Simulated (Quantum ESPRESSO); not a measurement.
Entries from a set of simulations; values are calculated unless marked as measured.

```json
{"subject": "E(M) of TbSb", "lattice_ang": [[0.0, 3.085, 3.085], [3.085, 0.0, 3.085], [3.085, 3.085, 0.0]], "atoms": [["Tb", 0.5, 0.5, 0.5], ["Sb", 0.0, 0.0, 0.0]], "method": "PBE; plane waves with SSSP 1.3 efficiency PBE potentials, no spin-orbit coupling (and 1 further level or step)", "program": "Quantum ESPRESSO 7.5", "settings_of_one_run": "SSSP 1.3 efficiency PBE, cutoff 680.28 eV, 8×8×8 k-mesh, 27 bands, fermi-dirac occupations, smearing width 0.1 eV, collinear spin, SCF threshold 4.00e-9, starting moments 6 0 μB", "cost": "12 runs, 27 min in all on 2 MPI ranks of Arm Neoverse V1, shared host (the runs of this entry)", "notes": "The run is spin-polarised, with a total moment of 5.94 μB a cell (absolute 5.98). Known weakness: open f shell state may not be lowest. The cell holds one seeded atom, so opposed orders, which may lie lower, cannot form in it. Open 4f shells have many stationary orbital fillings, so the state need not be the lowest, and spin-only moments miss the orbital part. Without a U the 4f states are treated as itinerant, which they seldom are.", "results": {"moment_of_the_free_run": "5.94 μB a cell", "energy_at_zero_total_moment": "5215 meV a cell over the lowest", "delta_e_delta_m2_from_the_lowest_point_to_6p42_and_to_5p62_mu_b": "832 and 730 meV/μB²"}}
```

[Logs and program files are shortened in this print: banners, set-up blocks, solver, clock and traceback lines can be left out without a mark of their own.]

[Logs are printed without paths, hosts, clocks, repeated set-up lines and the standing remarks that a program may print on its own settings, such as how far it seeks lower states.]

[Hosts, paths, dates, database ids (printed as entryN), source tags and the programs' standing remarks are cut or masked in the printed files.]

[Where a cell is said to come from a database of computed structures, the database is the Materials Project.]
